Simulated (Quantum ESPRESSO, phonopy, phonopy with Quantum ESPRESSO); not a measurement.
# LiH (Fm-3m): a volume series of phonon spectra, part 8 of 8

Wanted: mode Grüneisen parameters of LiH and a free-energy fit over volumes.

Measurements to reproduce:
- heat capacity C_P per formula unit 28.1 J/mol/K and bulk modulus 33.7 GPa near room temperature (given in “High-Throughput Prediction of Finite-Temperature Properties using the Quasi-Harmonic Approximation”, 2016, arXiv:1603.06924)

Quantum ESPRESSO 7.5; DFT PBE, scalar-relativistic, plane waves, GBRV ultrasoft pseudopotentials.

So far. Step 21 (Self-consistent run, V/V0 1.06): The run ends at a pressure of -1.92 GPa. Step 22 (Zone-centre response): The Born charges sum to zero within 0.0040 e; the rest is removed before use. Acoustic frequencies in this log differ from zero by the error of the sum rule, which ph.x does not impose.

The database entry behind the starting cell differs from later determinations by our own check (the deuteride, about 0.2 % short), so it need not match the best structure at ambient conditions.

### 23. A displaced supercell

One atom (for the harmonic constants) or a pair of atoms (for the cubic ones) is moved by a few hundredths of an ångström; the forces on all atoms give a column of force constants. The threshold is tight because the forces are small.

System of this step: LiH. The cell holds 128 atoms: 64 Li and 64 H. Its edges and angles: a = 11.555 Å, b = 11.555 Å, c = 11.555 Å, α = 60.0°, β = 60.0°, γ = 60.0°. It derives from LiH, repeated 4×4×4.

disp-00001.in reads:

```
 &control
    calculation='scf',
    prefix='x',
    outdir='./tmp',
    pseudo_dir='./pseudo',
    tprnfor=.true.,
    disk_io='none',
 /
 &system
    ibrav=0,
    nat=128,
    ntyp=2,
    ecutwfc=45.0,
    ecutrho=270.0,
    occupations='fixed',
    nbnd=130,
 /
 &electrons
    conv_thr=1.0d-11,
    mixing_beta=0.7,
    electron_maxstep=100,
 /
ATOMIC_SPECIES
 Li      6.9400  Li.upf
 H       1.0080  H.upf
CELL_PARAMETERS angstrom
     0.000000000    8.170938716    8.170938716
     8.170938716    0.000000000    8.170938716
     8.170938716    8.170938716    0.000000000
ATOMIC_POSITIONS crystal
 Li     0.001730785   0.000000000   0.000000000
 Li     0.250000000   0.000000000   0.000000000
 Li     0.500000000   0.000000000   0.000000000
 Li     0.750000000   0.000000000   0.000000000
 Li     0.000000000   0.250000000   0.000000000
 Li     0.250000000   0.250000000   0.000000000
 Li     0.500000000   0.250000000   0.000000000
 Li     0.750000000   0.250000000   0.000000000
 Li     0.000000000   0.500000000   0.000000000
 Li     0.250000000   0.500000000   0.000000000
 Li     0.500000000   0.500000000   0.000000000
 Li     0.750000000   0.500000000   0.000000000
 Li     0.000000000   0.750000000   0.000000000
 Li     0.250000000   0.750000000   0.000000000
 Li     0.500000000   0.750000000   0.000000000
 Li     0.750000000   0.750000000   0.000000000
 Li     0.000000000   0.000000000   0.250000000
 Li     0.250000000   0.000000000   0.250000000
 Li     0.500000000   0.000000000   0.250000000
 Li     0.750000000   0.000000000   0.250000000
 Li     0.000000000   0.250000000   0.250000000
 Li     0.250000000   0.250000000   0.250000000
 Li     0.500000000   0.250000000   0.250000000
 Li     0.750000000   0.250000000   0.250000000
 Li     0.000000000   0.500000000   0.250000000
 Li     0.250000000   0.500000000   0.250000000
 Li     0.500000000   0.500000000   0.250000000
 Li     0.750000000   0.500000000   0.250000000
 Li     0.000000000   0.750000000   0.250000000
 Li     0.250000000   0.750000000   0.250000000
[... 92 atom lines left out ...]
 H      0.625000000   0.625000000   0.875000000
 H      0.875000000   0.625000000   0.875000000
 H      0.125000000   0.875000000   0.875000000
 H      0.375000000   0.875000000   0.875000000
 H      0.625000000   0.875000000   0.875000000
 H      0.875000000   0.875000000   0.875000000
K_POINTS automatic
 2 2 2 0 0 0
```

Started as:

```bash
$ OMP_NUM_THREADS=1 mpirun -n 2 pw.x -nk 2 -in disp-00001.in > disp-00001.out
```

What it wrote:

```text
[banner, memory and clock lines left out]
Program PWSCF v.7.5

     Message from routine setup:
     using ibrav=0 with symmetry is DISCOURAGED, use correct ibrav instead

     G-vector sticks info

     bravais-lattice index     =            0
     lattice parameter (alat)  =      21.8366  a.u.
     unit-cell volume          =    7362.7907 (a.u.)^3
     number of atoms/cell      =          128
     number of atomic types    =            2
     number of electrons       =       256.00
[...]
atom    1 type  1   force =     0.00000000   -0.00152305   -0.00152305
     atom    2 type  1   force =    -0.00000000    0.00031616    0.00031616
     atom    3 type  1   force =    -0.00000000    0.00003537    0.00003537
[...]
atom  127 type  2   force =    -0.00000011   -0.00002131   -0.00002131
     atom  128 type  2   force =    -0.00006292   -0.00002588   -0.00002588

     Total force =     0.002474     Total SCF correction =     0.000003
     Message from routine punch:
     Nothing written, as per user request (disk_io='none')
[key lines of the parts left out:]
!    total energy              =   -1004.75686186 Ry
convergence has been achieved in  12 iterations
```

The job ended after 16 min (2 MPI ranks of Arm Neoverse V2, shared host; 32 min of CPU time).

### 24. Phonons, V/V0 1.06

This step: DFT PBE, scalar-relativistic, plane waves, GBRV ultrasoft pseudopotentials (phonopy with Quantum ESPRESSO 4.10.0 / 7.5).

Run time: 17 min. Hardware: 4 threads.

Phonopy, LO-TO term from ph.x's tensors. The phonon branches at the labelled points (cm⁻¹):

```csv
point,branch 1,branch 2,branch 3,branch 4,branch 5,branch 6
Γ,0,0,0,526,526,1039
halfway,234,234,303,663,663,1022
X,292,292,378,772,772,992
halfway,290,315,373,770,809,977
U,283,357,364,761,885,934
jump to K,283,357,364,761,885,934
halfway,194,260,362,681,700,1023
Γ,0,0,0,526,526,1039
halfway,186,186,344,651,651,1041
L,251,251,498,716,716,1024
halfway,270,299,432,746,814,979
W,327,342,342,822,890,890
halfway,310,311,368,798,810,963
X,292,292,378,772,772,992
```

The phonon branches as a text plot (rows in cm⁻¹):

```
   1020 |**********           ************************
    976 |          ******   **                        **     ****
    933 |                ***                            *   *
    890 |                 **                            ****
    846 |               **                             *    *
    803 |             **    **                        * ********
    759 |         **********  **                    ****       **
    716 |       **          *****              *******
    673 |     **                *           ***
    629 |    *                   **        *
    586 |  **                      **    **
    542 |**                          ****
    499 |                                       ****
    456 |                                      *    **
    412 |                  *****             **       **
    369 |         *********     *                       ** ******
    326 |       **     **  ***              *          *******
    282 |     **  **********  ** **        *        *****     ***
    239 |    *****          *****              ******
    195 |  ***                  *****    ** ***
    152 |  **                    ****      *
    109 | *                        ***  ***
     65 | *                          *  *
     22 |*                            **
         Γ           X  U|K            Γ         L        W     X
```

No mode is imaginary beyond numerical noise along the path. The highest zone-centre mode (no LO–TO term) moved by -10.0 % for a volume change of +6.0 %.

The time given is that of the 2 pw.x runs on displaced cells behind this step, not all of which are shown.

### 25. Self-consistent run, V/V0 1.085

A tight ground state at this cell gives the energy and pressure of this member.

This step: DFT PBE, scalar-relativistic, plane waves, GBRV ultrasoft pseudopotentials (Quantum ESPRESSO 7.5).

System of this step: LiH. It takes space group Fm-3m (No. 225, cubic). The conventional cell has a = 4.117 Å, b = 4.117 Å, c = 4.117 Å, α = 90.00°, β = 90.00°, γ = 90.00°. Nearest to Li lie 6 H at 2.06 Å. Nearest to H lie 6 Li at 2.06 Å. Farther neighbours are not listed.

scf.in reads:

```
 &control
    calculation='scf',
    prefix='x',
    outdir='./tmp',
    pseudo_dir='./pseudo',
    tprnfor=.true.,
    tstress=.true.,
 /
 &system
    ibrav=0,
    nat=2,
    ntyp=2,
    ecutwfc=45.0,
    ecutrho=270.0,
    occupations='fixed',
    nbnd=4,
 /
 &electrons
    conv_thr=1.0d-12,
    mixing_beta=0.7,
    electron_maxstep=100,
 /
ATOMIC_SPECIES
 Li      6.9400  Li.upf
 H       1.0080  H.upf
CELL_PARAMETERS angstrom
     0.000000000    2.058669291    2.058669291
     2.058669291    0.000000000    2.058669291
     2.058669291    2.058669291    0.000000000
ATOMIC_POSITIONS crystal
 Li     0.000000000   0.000000000   0.000000000
 H      0.500000000   0.500000000   0.500000000
K_POINTS automatic
 12 12 12 0 0 0
```

Started as:

```bash
$ OMP_NUM_THREADS=1 mpirun -n 4 pw.x -nk 4 -in scf.in > scf.out
```

What it wrote:

```text
[banner, memory and clock lines left out]
Program PWSCF v.7.5

     Message from routine setup:
     using ibrav=0 with symmetry is DISCOURAGED, use correct ibrav instead

     G-vector sticks info

     bravais-lattice index     =            0
     lattice parameter (alat)  =       5.5017  a.u.
     unit-cell volume          =     117.7569 (a.u.)^3
     number of atoms/cell      =            2
     number of atomic types    =            2
     number of electrons       =         4.00
[...]
atom    2 type  2   force =    -0.00000000    0.00000000   -0.00000000

     Total force =     0.000000     Total SCF correction =     0.000000

     Computing stress (Cartesian axis) and pressure

          total   stress  (Ry/bohr**3)                   (kbar)     P=      -25.82
  -0.00017549   0.00000000   0.00000000          -25.82        0.00        0.00
   0.00000000  -0.00017549   0.00000000            0.00      -25.82        0.00
   0.00000000   0.00000000  -0.00017549            0.00        0.00      -25.82

     XML data file, charge density, pseudopotentials, collected wavefunctions
[key lines of the parts left out:]
!    total energy              =     -15.69891749 Ry
convergence has been achieved in  10 iterations
```

Elapsed: 1.4 s, on 4 MPI ranks.

The run ends at a pressure of -2.58 GPa.

### 26. Zone-centre response

In a polar crystal the Born charges and ε∞ give the long-range dipole term that a finite supercell misses.

ph.in reads:

```
phonons
 &inputph
    prefix='x',
    outdir='./tmp',
    fildyn='x.dyn',
    tr2_ph=1.0d-18,
    epsil=.true.,
 /
0.000000000 0.000000000 0.000000000
```

scf.in is that of step 25.

Started as:

```bash
$ OMP_NUM_THREADS=1 mpirun -n 4 ph.x -nk 4 -in ph.in > ph.out
```

What it wrote:

```text
[banner, memory and clock lines left out]
Program PHONON v.7.5

     ./tmp/x.save/

     IMPORTANT: XC functional enforced from input :
     Exchange-correlation= PBE
                           (   1   4   3   4   0   0   0)
     Any further DFT definition will be discarded
     Please, verify this is what you really want

     G-vector sticks info

     Reading collected, re-writing distributed wavefunctions in ./tmp/

     Number and degeneracy of irreps per q-point
       N         xq(1)         xq(2)         xq(3)   N irreps
[...]
freq (    1) =      -0.258767 [THz] =      -8.631549 [cm-1]
     freq (    2) =      -0.258767 [THz] =      -8.631549 [cm-1]
     freq (    3) =      -0.258767 [THz] =      -8.631549 [cm-1]
     freq (    4) =      15.067026 [THz] =     502.581879 [cm-1]
     freq (    5) =      15.067026 [THz] =     502.581879 [cm-1]
     freq (    6) =      15.067026 [THz] =     502.581879 [cm-1]
 **************************************************************************

     Mode symmetry, O_h (m-3m)  point group:

     freq (   1-   3) =         -8.6  [cm-1]   --> T_1u G_15  G_4- I
     freq (   4-   6) =        502.6  [cm-1]   --> T_1u G_15  G_4- I
```

The job ended after 8.3 s (4 MPI ranks).

ε∞:

```
4.25 0.00 0.00
0.00 4.25 0.00
0.00 0.00 4.25
```

The Born charges sum to zero within 0.0039 e; the rest is removed before use. Acoustic frequencies in this log differ from zero by the error of the sum rule, which ph.x does not impose.

### 27. A displaced supercell

One atom (for the harmonic constants) or a pair of atoms (for the cubic ones) is moved by a few hundredths of an ångström; the forces on all atoms give a column of force constants. The threshold is tight because the forces are small.

System of this step: LiH. The cell holds 128 atoms: 64 Li and 64 H. Its edges and angles: a = 11.646 Å, b = 11.646 Å, c = 11.646 Å, α = 60.0°, β = 60.0°, γ = 60.0°. It derives from LiH, repeated 4×4×4.

disp-00001.in: that of step 23 with these lines changed.

```diff
@@ -26,7 +26,7 @@
 CELL_PARAMETERS angstrom
-     0.000000000    8.170938716    8.170938716
-     8.170938716    0.000000000    8.170938716
-     8.170938716    8.170938716    0.000000000
+     0.000000000    8.234677163    8.234677163
+     8.234677163    0.000000000    8.234677163
+     8.234677163    8.234677163    0.000000000
 ATOMIC_POSITIONS crystal
- Li     0.001730785   0.000000000   0.000000000
+ Li     0.001717388   0.000000000   0.000000000
  Li     0.250000000   0.000000000   0.000000000
```

Started as:

```bash
$ OMP_NUM_THREADS=1 mpirun -n 2 pw.x -nk 2 -in disp-00001.in > disp-00001.out
```

What it wrote:

```text
[banner, memory and clock lines left out]
Program PWSCF v.7.5

     Message from routine setup:
     using ibrav=0 with symmetry is DISCOURAGED, use correct ibrav instead

     G-vector sticks info

     bravais-lattice index     =            0
     lattice parameter (alat)  =      22.0070  a.u.
     unit-cell volume          =    7536.4414 (a.u.)^3
     number of atoms/cell      =          128
     number of atomic types    =            2
     number of electrons       =       256.00
[...]
atom    1 type  1   force =    -0.00000000   -0.00144183   -0.00144183
     atom    2 type  1   force =     0.00000000    0.00030536    0.00030536
     atom    3 type  1   force =     0.00000000    0.00003521    0.00003521
[...]
atom  127 type  2   force =    -0.00000008   -0.00002128   -0.00002128
     atom  128 type  2   force =    -0.00006269   -0.00002577   -0.00002577

     Total force =     0.002361     Total SCF correction =     0.000003
     Message from routine punch:
     Nothing written, as per user request (disk_io='none')
[key lines of the parts left out:]
!    total energy              =   -1004.73033777 Ry
convergence has been achieved in  12 iterations
```

It took 16 min on 2 MPI ranks.

### 28. Lattice dynamics at this volume, V/V0 1.085

This step: DFT PBE, scalar-relativistic, plane waves, GBRV ultrasoft pseudopotentials (phonopy with Quantum ESPRESSO 4.10.0 / 7.5).

It took 16 min on 4 threads; 66 min of CPU time.

No mode is imaginary beyond numerical noise along the path. The highest zone-centre mode (no LO–TO term) moved by -14.0 % for a volume change of +8.5 %.

The time given is that of the 2 pw.x runs on displaced cells behind this step, not all of which are shown.

### 29. How the modes move with volume

This step: DFT PBE, scalar-relativistic, plane waves, GBRV ultrasoft pseudopotentials (phonopy 4.10.0).

Numbers from this step:

```yaml
share_of_modes_with_a_negative_grueneisen_parameter: 0
```

Mean Grüneisen, by row:

```csv
T (K),heat-capacity-weighted mean,root mean square
50,1.181,1.228
100,1.218,1.242
200,1.198,1.218
300,1.167,1.189
500,1.128,1.153
800,1.108,1.135
```

Mean mode Grueneisen parameter against wavenumber:

```csv
wavenumber (cm⁻¹),mean mode Grueneisen parameter
18,-
54,0.82
90,1
126,1.2
162,1.17
198,1.19
234,1.23
271,1.28
307,1.22
343,1.22
379,1.22
415,1.2
451,0.996
487,0.9
523,0.813
559,-
595,1.66
631,1.57
667,1.48
704,1.37
740,1.27
776,1.17
812,1.07
848,0.984
884,0.904
920,0.85
956,0.787
992,0.747
1028,0.7
1064,0.659
```

Volume series, by row:

```csv
V/V0,V (Å³/atom),pressure (GPa),E - E0 (meV/atom),gap (eV),zero-point energy (meV/atom),lowest on the path (cm⁻¹),highest at Gamma without the LO-TO term (cm⁻¹)
0.98,7.88,0.757,0.379,2.969,113.9,0.1,604.7
1,8.041,0,0,2.984,111.6,0.1,584.3
1.02,8.202,-0.695,0.349,2.998,109.4,0.1,564.4
1.04,8.363,-1.332,1.366,3.012,107.2,0.1,544.9
1.06,8.524,-1.917,2.996,3.024,105.1,0.1,525.8
1.085,8.725,-2.582,5.819,3.038,102.5,0.1,502.2
```

Optical frequency at Gamma without the LO-TO term, mode 4 against V/V0:

```csv
V/V0,"optical frequency at Gamma without the LO-TO term, mode 4 (cm⁻¹)"
0.9800,605
1.0000,584
1.0200,564
1.0400,545
1.0600,526
1.0850,502
```

Grüneisen at points, by row:

```csv
point,branch,frequency (cm⁻¹),mode Grüneisen parameter
Γ,4,584.3,1.72
Γ,6,1078,0.63
X,1,313.7,1.11
X,3,413.9,1.46
X,4,819.3,1.02
X,6,1032,0.7
U,1,306,1.27
U,2,386.9,1.03
U,3,389.8,1.41
U,4,810.5,1.07
U,5,929.8,0.86
U,6,975.2,0.76
K,1,306,1.27
K,2,386.9,1.03
K,3,389.8,1.41
K,4,810.5,1.07
K,5,929.8,0.86
K,6,975.2,0.76
L,1,272.1,1.37
L,3,520.8,0.77
L,4,770,1.23
L,6,1065,0.68
W,1,347.9,1.07
W,2,372.2,1.33
W,4,870.2,0.97
W,5,933.2,0.82
```

### 30. Quasi-harmonic fit by phonopy

The energy (each curve on its own zero) by volume; values in meV/atom:

```csv
volume (Å³/atom),static,F at 0 K,F at 300 K,F at 600 K
7.880,0.38,6,7.2,10.4
8.041,0,3.32,4.08,6.07
8.202,0.35,1.44,1.73,2.46
8.363,1.37,0.28,0.09,-0.47
8.524,3,-0.2,-0.9,-2.76
8.725,5.82,0.06,-1.3,-4.83
```

Phonopy-qha, vinet fit of F(V) at each temperature; no electronic free energy. Qha vinet, by row:

```csv
T (K),fitted volume (Å³/atom),alpha_V (1e-6/K),B_T (GPa),C_P (J/mol-atom/K),Grueneisen
75,8.57,15.52,31.92,1.769,1.432
100,8.575,29.92,31.79,3.553,1.373
125,8.583,44.81,31.59,5.378,1.363
150,8.594,58.81,31.33,7.093,1.357
175,8.608,71.79,31.03,8.694,1.349
200,8.625,83.92,30.69,10.2,1.34
```

Volume expansion coefficient, phonopy-qha, Vinet against temperature:

```csv
temperature (K),"volume expansion coefficient, phonopy-qha, Vinet (1e-6/K)"
75.0,15.5
100.0,29.9
125.0,44.8
150.0,58.8
175.0,71.8
200.0,83.9
```

### 31. Summary of results

| Item | Value |
| --- | --- |
| mean mode Grüneisen parameter at 300 K | 1.17 |

**Reading.** From the first temperature shown only one computed volume lies above the fitted minimum, so the fit rests on its edge. The table stops at 200 K because beyond it the fitted volume comes within 1 % of the largest computed cell, where the fit loses its support. The heat-capacity-weighted Grüneisen parameter goes from 1.18 at 50 K to 1.11 at 800 K. Weighting γ by the density of states and each mode's heat capacity at 300 K, modes below 370 cm⁻¹ give about 58 % of the sum of γC that drives the expansion, those up to 730 cm⁻¹ 23 % and the rest 19 %. Among the labelled points γ is largest for branch 4 at Γ (584 cm⁻¹, 1.7) and smallest for branch 6 at Γ (1078 cm⁻¹, 0.63).

[Logs are printed without paths, hosts, clocks, repeated set-up lines and the standing remarks that a program may print on its own settings, such as how far it seeks lower states.]

[Hosts, paths, dates, database ids (printed as entryN), source tags and the programs' standing remarks are cut or masked in the printed files.]

[A step with changed settings may run another functional than the one named; its input shows which.]

[Pressures of single members of a volume series are the stress at the run's cutoff; with an incomplete basis they can lie off −dE/dV of the same runs, and they are not shown converged.]
